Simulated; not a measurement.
# Where V_O (site 1) puts its levels in the gap of Li5SbO5 (C2/m)

Charge states of V_O (site 1) in Li5SbO5 (C2/m), set against the band edges. Model: a cell of 88 host atoms with 1 O taken out.

Main program and level: unnamed code; place-levels on PBEsol runs: charge-transition levels and formation energies with image-charge correction and potential alignment at the atomic sites.

Report form: the programs' logs are mostly left out.

## 1. Starting point

The cell holds 87 atoms: 40 Li, 8 Sb and 39 O. Cell: a = 10.478 Å, b = 10.478 Å, c = 11.601 Å, α = 107.4°, β = 107.4°, γ = 45.2°. It derives from Li5SbO5 (space group C2/m). Nearest the centre at fractional (0.573, 0.573, 0.413): Li67 at 1.94 Å, Li68 at 1.95 Å, Sb82 at 1.98 Å, Li80 at 2.00 Å, Li25 at 2.05 Å, Li47 at 2.05 Å, O9 at 2.77 Å, O86 at 2.82 Å.

The host's dielectric constants go in as inputs: (3.28, 3.42, 3.24) for the electrons alone, principal values (10.17, 11.71, 14.19) with the ions, from a response run on this crystal (DFPT, PBEsol) at that run's own cell.

The cell's shortest repeat is 8.1 Å.

## 2. What was run first

Levels follow from differences of total energies between charge states, each relaxed by itself.

Each atom starts 0.05 Å or so off its site in a random direction: a symmetric start keeps its symmetry, and would miss off-centre moves and Jahn–Teller distortions. Forces are taken at one point at (¼, ¼, ¼). The cell holds 1 electron more than the neutral one, with a uniform background that keeps it neutral on the whole. The electron count is odd, so at least one spin is unpaired; this run locks the moment at 1 μB.

The sampling was tested on the host first: at the k-points planned (1x1x1 shifted 0.25 0.25 0.25) its energy lies -0.001 eV an atom from the dense-mesh value, under the bound of 0.02 eV set for this test; that bounds the host's error, not the defect's.

One of the inputs; charge, spin and start change from state to state.

qm1_M1.relax/input.yaml

```yaml
crystal:
  lattice:
    - [9.67252098, -4.02857631, -0.00426999]
    - [9.67252098, 4.02857631, -0.00426999]
    - [-3.76185093, 0.0, 10.97365032]
  atoms:
    - { symbol: Li, position: [0.14416166, 0.14416166, 0.32854629] }
    - { symbol: Li, position: [0.0, 0.0, 0.25] }
[... 6 atom lines left out ...]
    - { symbol: O, position: [0.42104472, 0.42104472, 0.34073076] }
[... 15 atom lines left out ...]
    - { symbol: Li, position: [0.34427385, 0.84427385, 0.43001391] }
[... 1 atom line left out ...]
    - { symbol: Li, position: [0.35583834, 0.85583834, 0.17145371] }
[... 3 atom lines left out ...]
    - { symbol: O, position: [0.42104472, 0.92104472, 0.34073076] }
[... 6 atom lines left out ...]
    - { symbol: Li, position: [0.35583834, 0.85583834, 0.67145371] }
[... 2 atom lines left out ...]
    - { symbol: O, position: [0.25, 0.75, 0.5] }
[... 2 atom lines left out ...]
    - { symbol: O, position: [0.42748661, 0.92748661, 0.58711891] }
[... 2 atom lines left out ...]
    - { symbol: Li, position: [0.84427385, 0.34427385, 0.43001391] }
[... 1 atom line left out ...]
    - { symbol: Li, position: [0.85583834, 0.35583834, 0.17145371] }
[... 3 atom lines left out ...]
    - { symbol: O, position: [0.92104472, 0.42104472, 0.34073076] }
[... 6 atom lines left out ...]
    - { symbol: Li, position: [0.85583834, 0.35583834, 0.67145371] }
[... 2 atom lines left out ...]
    - { symbol: O, position: [0.75, 0.25, 0.5] }
[... 2 atom lines left out ...]
    - { symbol: O, position: [0.92748661, 0.42748661, 0.58711891] }
    - { symbol: Li, position: [0.64416166, 0.64416166, 0.32854629] }
    - { symbol: Li, position: [0.5, 0.5, 0.25] }
[... 6 atom lines left out ...]
    - { symbol: O, position: [0.57895528, 0.57895528, 0.15926924] }
[... 4 atom lines left out ...]
    - { symbol: Li, position: [0.65572615, 0.65572615, 0.56998609] }
[... 1 atom line left out ...]
    - { symbol: Sb, position: [0.5, 0.5, 0.5] }
[... 1 atom line left out ...]
    - { symbol: O, position: [0.75, 0.75, 0.5] }
[... 1 atom line left out ...]
    - { symbol: O, position: [0.57895528, 0.57895528, 0.65926924] }
    - { symbol: O, position: [0.92748661, 0.92748661, 0.58711891] }
  host:
    repeats: [2, 2, 2]
    atoms:
      - { symbol: Li, position: [0.28832333, 0.28832333, 0.65709259] }
      - { symbol: Li, position: [0.0, 0.0, 0.5] }
      # ... 9 more atoms of the perfect host
total_charge: -1
basis:
  ecutwfc: 420
  xc_grid: 2
hamiltonian:
  xc: pbesol
kpoints:
  mp_grid: { grid: [1, 1, 1], shift: [0.25, 0.25, 0.25] }
magnetization:
  spin_polarized: true
  initial_magnetization: 1
  spin_locking: { lock_magnetization: hard }
scf:
  occupations: { method: fixed }
  max_iter: 100
output:
  forces: true
  charged_corrections:
    epsilon: [3.28, 3.42, 3.24]
    static_epsilon: [[14.06, 0.0, 0.71], [0.0, 11.71, 0.0], [0.71, 0.0, 10.3]]
    defect_position: [0.572513, 0.572513, 0.412881]
relax:
  f_tol: 0.02
  max_steps: 80
  random_displacement: { amplitude: 0.05, seed: 628 }
checkpoint:
  write: "../qm1_M1.relax.run"
  compress: false
  write_wavefunctions: true
  write_every: 100000
```

Command:

```console
> dft run input.yaml --threads 4 --pin off --max-ram 7536MiB --backend cpu --events-out ev --progress --plain --runs-dir out
```

Defect states can disperse in a cell of this size, so the energy is taken again at a 2×2×2 shifted mesh, on the relaxed structure.

The run of this state that the levels use, under PBEsol:

qm1_M1.point/input.yaml

```yaml
crystal:
  checkpoint: "../qm1_M1.relax.run"
  host: checkpoint
total_charge: -1
basis:
  ecutwfc: 420
  xc_grid: 2
hamiltonian:
  xc: pbesol
kpoints:
  mp_grid: { grid: [2, 2, 2], shift: [0.5, 0.5, 0.5] }
magnetization:
  spin_polarized: true
  initial_magnetization: 1
  spin_locking: { lock_magnetization: hard }
scf:
  occupations: { method: fermi_dirac, width: 0.01 }
  max_iter: 100
output:
  forces: true
  eigenvalues: true
  charged_corrections:
    epsilon: [3.28, 3.42, 3.24]
    static_epsilon: [[14.06, 0.0, 0.71], [0.0, 11.71, 0.0], [0.71, 0.0, 10.3]]
    defect_position: [0.572513, 0.572513, 0.412881]
  eigenstates: { localisation: true }
  populations: true
  efg: {}
  band_densities: [{ bands: [v1, v1] }, { bands: [c1, c1] }]
  write_density: true
  write_potential: true
  volumetric_format: npy
  elf: true
checkpoint:
  read: "../qm1_M1.relax.run"
  write: "../qm1_M1.point.run"
  compress: false
  write_wavefunctions: false
  write_every: 100000
```

Relaxations under PBEsol at one point at (¼, ¼, ¼); times on 4 threads of Arm Neoverse V2, shared host:

```csv
charge,moment (μB),occupations,outcome,steps,largest displacement against the far atoms (Å),time
−1,1,fixed,converged,10,0.34,3.8 min
0,0,fixed,converged,11,0.30,2 min
+1,1,fixed,converged,7,0.32,2.9 min
+2,0,fixed,converged,8,0.38,1.8 min
```

Single points under PBEsol at a 2×2×2 shifted mesh; times on 4 threads of Arm Neoverse V2, shared host:

```csv
charge,moment (μB),occupations,outcome,time
−1,1,fermi-dirac,converged,4.1 min
0,0,fermi-dirac,converged,1.9 min
+1,1,fermi-dirac,converged,3.4 min
+2,0,fermi-dirac,converged,98 s
```

Distances (Å) from the ideal centre to the nearest atoms after relaxation with PBEsol:

```csv
charge,moment (μB),1.,2.,3.,4.,5.,6.
−1,1,Sb 1.77,Li 2.04,Li 2.17,Li 2.18,Li 2.25,Li 2.30
0,0,Sb 1.77,Li 2.04,Li 2.15,Li 2.18,Li 2.24,Li 2.29
+1,1,Sb 1.96,Li 2.15,Li 2.16,Li 2.21,Li 2.25,Li 2.32
+2,0,Li 2.15,Sb 2.15,Li 2.25,Li 2.26,Li 2.30,Li 2.31
```

## 3. Placing the levels, PBEsol

A charged cell interacts with its images and the background, and its potential has another zero than the host's. place-levels removes the first by a point-charge model, screened by the static dielectric constant since the ions have relaxed around the charge, and the second by comparing potentials at atoms far from the defect.

The host is a run of the defect-free crystal in the same cutoffs, grids and k-points, so that basis and sampling errors cancel in part in the differences. The host is run in a cell of 11 atoms on a matching mesh. Its band edges are searched through the zone by a band path, so the gap is smaller than, or equal to, that on the mesh. Chemical potentials are energies per atom of O (O2 molecule), run with the same functional and cutoff.

levels.point.yaml

```yaml
host:
  run: host.point.run
states: [qm1_M1.point.run, q0.point.run, qp1_M1.point.run, qp2.point.run]
geometry_from:
  qm1_M1.point.run: qm1_M1.relax.run
  q0.point.run: q0.relax.run
  qp1_M1.point.run: qp1_M1.relax.run
  qp2.point.run: qp2.relax.run
  host.point.run: host.relax.run
chemical_potentials:
  O:
    energy: -558.282649
    dataset: "<sha256 of the dataset>"
epsilon: [3.28, 3.42, 3.24]
static_epsilon:
  - [14.06, 0.0, 0.71]
  - [0.0, 11.71, 0.0]
  - [0.71, 0.0, 10.3]
vertical:
  - { from: qm1_M1.point.run, to: qm1_M1.point_neutral.run }
  - { from: qp1_M1.point.run, to: qp1_M1.point_neutral.run }
  - { from: qp2.point.run, to: qp2.point_neutral.run }
```

Command:

```console
> dft place-levels levels.point.yaml -- --threads 4 --pin off --max-ram 7536MiB
```

Elapsed: 0.46 s, on 4 threads of Arm Neoverse V2, shared host.

Under PBEsol the gap is 3.13 eV, (+2/+1) 1.28, (+1/0) 1.31, (0/−1) 3.13 (with band filling) eV.

Levels between the charges placed, in eV above the valence top:

```csv
,gap (eV),(+2/+1),(+1/0),(0/−1)
PBEsol,3.13,1.28,1.31,3.13
```

Corrections by state:

```csv
charge,moment (μB),image terms and alignment (eV),band filling (eV),ε used,"over the lowest of its charge, as the program ranks them, band filling apart (eV)"
+2,0.0,0.536,-,"principal values (10.17, 11.71, 14.19)",0.000
+1,1.0,0.110,-,"principal values (10.17, 11.71, 14.19)",0.000
0,0.0,0.000,-,-,0.000
−1,1.0,0.179,-0.605,"principal values (10.17, 11.71, 14.19)",0.000
```

The charged structures listed were also run neutral, and place-levels reads from each pair, by the potential or the spins, how wide the charge is by which they differ; that can be the carrier of either run.

```csv
charge,rms radius (Å),spread where it is widest against the cell (Å),wide from (Å),reading
+2,2.9,1.54,1.28,wide
+1,2.0,1.18,1.28,narrow
−1,5.7,3.33,1.28,wide
```

The neutral runs of these pairs need not share the spin of the lowest neutral state, and very wide values only mean spread over the cell.

From the program's caveats on the states, each cut to its opening words:

- charge +2: it parts from the run at its places by a charge that spreads by about 1.5 Å along one vector (1.3 Å or more is wide), by its potential at epsilon [3.28, 3.42, [...]
- charge +2, +1 (1 μB): its displacements don't fall off away from the defect: farther atoms stand 0.043 Å off the host's places
- charge 0: the far atoms show a dipole or second moment of the defect's charge, for which the correction takes or leaves out 0.078 eV: further moments aren't read, and [...]
- charge 0: its displacements don't fall off away from the defect: farther atoms stand 0.02 Å off the host's places
- charge −1 (1 μB): it parts from the run at its places by a charge that spreads by about 3.3 Å along one vector (1.3 Å or more is wide), by its potential at epsilon [3.28, 3.42, [...]
- charge −1 (1 μB): a band-filling correction moves a carrier to the host's band edge, which changes its energy by -0.605 eV
- charge −1 (1 μB): its sublattices stand up to 0.0418 Å off the host's, which by the two runs' forces adds about +0.01 eV to its energy against the host's, and moves the band [...]
- charge −1 (1 μB): its displacements don't fall off away from the defect: farther atoms stand 0.066 Å off the host's places
- charge −1 (1 μB): its moments are held at its close (magnetization.spin_locking), by a field of 0.208 eV a Bohr magneton, and its energy and levels are of the state that this [...]

Chemical potentials of the elements' reference phases, run alike. Formation energies (elemental references), with the Fermi level at the valence top and at the conduction bottom (gap 3.13 eV):

```csv
charge,at valence top (eV),at conduction bottom (eV),correction included (eV)
+2,1.58,7.83,0.54
+1,2.86,5.98,0.11
0,4.17,4.17,0.00
−1,7.29,4.17,-0.43
```

| Fermi level (eV) | lowest formation energy (eV) |
| --- | --- |
| 0.00 | 1.58 |
| 0.28 | 2.15 |
| 0.57 | 2.72 |
| 0.85 | 3.28 |
| 1.14 | 3.85 |
| 1.42 | 4.17 |
| 1.71 | 4.17 |
| 1.99 | 4.17 |
| 2.27 | 4.17 |
| 2.56 | 4.17 |
| 2.84 | 4.17 |
| 3.13 | 4.17 |

## 4. The same at the relaxations' own k-points

The relaxations' own energies give the levels at their sampling, for comparison.

levels.relax_mesh.yaml

```yaml
host:
  run: host.relax.run
states: [qm1_M1.relax.run, q0.relax.run, qp1_M1.relax.run, qp2.relax.run]
chemical_potentials:
  O:
    energy: -558.282649
    dataset: "<sha256 of the dataset>"
```

Command:

```console
> dft place-levels levels.relax_mesh.yaml -- --threads 4 --pin off --max-ram 7536MiB
```

Wall time 0.14 s (4 threads).

Levels between neighbouring charges, in eV above the valence top:

```csv
,gap (eV),(+2/+1),(+1/0),(0/−1)
"one point at (¼, ¼, ¼)",3.12,1.30,1.31,3.20
a 2×2×2 shifted mesh,3.13,1.28,1.31,3.13
```

Going from one point at (¼, ¼, ¼) to a 2×2×2 shifted mesh moves the levels that carry no band-filling term by up to 0.03 eV and formation energies against the elements by up to 0.06 eV; band-filling terms, which differ between samplings, are in these energies.

## 5. Levels against the band edges, r2SCAN

r2SCAN on the same structure is run to see how far the result rests on the functional, though not on the errors that semilocal functionals share; the sampling changes too, to one point at (¼, ¼, ¼), so differences hold both changes.

qm1_M1.r2scan/input.yaml

```yaml
crystal:
  checkpoint: "../qm1_M1.relax.run"
  host: checkpoint
total_charge: -1
basis:
  ecutwfc: 500
  xc_grid: 2
hamiltonian:
  xc: r2scan
kpoints:
  mp_grid: { grid: [1, 1, 1], shift: [0.25, 0.25, 0.25] }
magnetization:
  spin_polarized: true
  initial_magnetization: 1
  spin_locking: { lock_magnetization: hard }
scf:
  occupations: { method: fermi_dirac, width: 0.01 }
  max_iter: 100
output:
  forces: true
  eigenvalues: true
  charged_corrections:
    epsilon: [3.28, 3.42, 3.24]
    static_epsilon: [[14.06, 0.0, 0.71], [0.0, 11.71, 0.0], [0.71, 0.0, 10.3]]
    defect_position: [0.572513, 0.572513, 0.412881]
checkpoint:
  write: "../qm1_M1.r2scan.run"
  compress: false
  write_wavefunctions: false
  write_every: 100000
```

Elapsed: 1.7 min, on 4 threads; peak memory 4 GiB; 6.9 min of CPU time.

levels.r2scan.yaml

```yaml
host:
  run: host.r2scan.run
states: [qm1_M1.r2scan.run, q0.r2scan.run, qp1_M1.r2scan.run, qp2.r2scan.run]
geometry_from:
  qm1_M1.r2scan.run: qm1_M1.relax.run
  q0.r2scan.run: q0.relax.run
  qp1_M1.r2scan.run: qp1_M1.relax.run
  qp2.r2scan.run: qp2.relax.run
  host.r2scan.run: host.relax.run
chemical_potentials:
  O:
    energy: -565.983079
    dataset: "<sha256 of the dataset>"
```

Command:

```console
> dft place-levels levels.r2scan.yaml -- --threads 4 --pin off --max-ram 7536MiB
```

Wall time 0.24 s (4 threads).

Under r2SCAN the gap is 3.77 eV, (+2/+1) 1.50, (+1/0) 1.65, (0/−1) 3.96 (outside the gap) (with band filling) eV.

## 6. Side by side

Levels between neighbouring charges, in eV above each run's own valence top:

```csv
,gap (eV),(+2/+1),(+1/0),(0/−1),CPU time a state at this stage (restarts are quicker than cold starts)
"PBEsol, 2×2×2 shifted mesh",3.13,1.28,1.31,3.13,10 min
"r2SCAN on PBEsol structures, (¼, ¼, ¼)",3.77,1.50,1.65,3.96,4.4 min
```

## 7. Outcome

* gap of the host: 3.13 eV (PBEsol)
* level (plus 2/plus 1): 1.28 eV above the valence top
* level (plus 1/0): 1.31 eV above the valence top
* level (0/minus 1): 3.13 eV above the valence top, at the conduction bottom (3.73 eV above the valence top without the band-filling term)
* lowest of the charges placed, just above the valence top (0.02 eV): +2
* lowest of the charges placed, just below the conduction bottom (0.02 eV): 0
* lowest formation energy at mid-gap of the charges run, elemental references: 4.17 eV

**Reading.** Of the charges placed (−1, 0, +1 and +2), the lowest changes at 1.28 eV (+2/+1) and 1.31 eV (+1/0) above the valence top, in a gap of 3.13 eV. Charges above +2 were not placed, so these runs say nothing of levels that involve them. States placed: +2 at 0 μB; +1 at 1 μB; 0 at 0 μB; −1 at 1 μB. Other spin states or structures, where not listed, weren't placed. The program finds carriers beyond a band edge of the host and adds a band-filling term at charge −1 (-0.61 eV); steps to such a charge show no bound level, and a defect level inside a band would be read the same way. Going from one point at (¼, ¼, ¼) to a 2×2×2 shifted mesh moves the levels that carry no band-filling term by up to 0.03 eV and formation energies against the elements by up to 0.06 eV; band-filling terms, which differ between samplings, are in these energies. Keep in mind: the images are only 8.1 Å apart; PBEsol makes the gap too small and tends to spread out bound carriers; where a gas molecule sets a chemical potential or the host's formation energy, its binding is uncorrected; spin–orbit coupling, which can matter with heavy atoms, is left out; force components of up to 0.11 eV/Å remain in a run at the final settings.

[Logs are printed without paths, hosts, clocks, repeated set-up lines and the standing remarks that a program may print on its own settings, such as how far it seeks lower states.]

[Hosts, paths, dates, database ids (printed as entryN), source tags and the programs' standing remarks are cut or masked in the printed files.]

[Where a table of states has a column of steps, it counts the stored structures, which are thinned; the runs took as many ionic steps or more.]

[A defect's name tells the site on which it was built; relaxed atoms can leave that site.]

[For some hosts the program warned that the k-mesh of the response run may be too coarse for force constants and the static dielectric constant; such warnings are not shown here.]
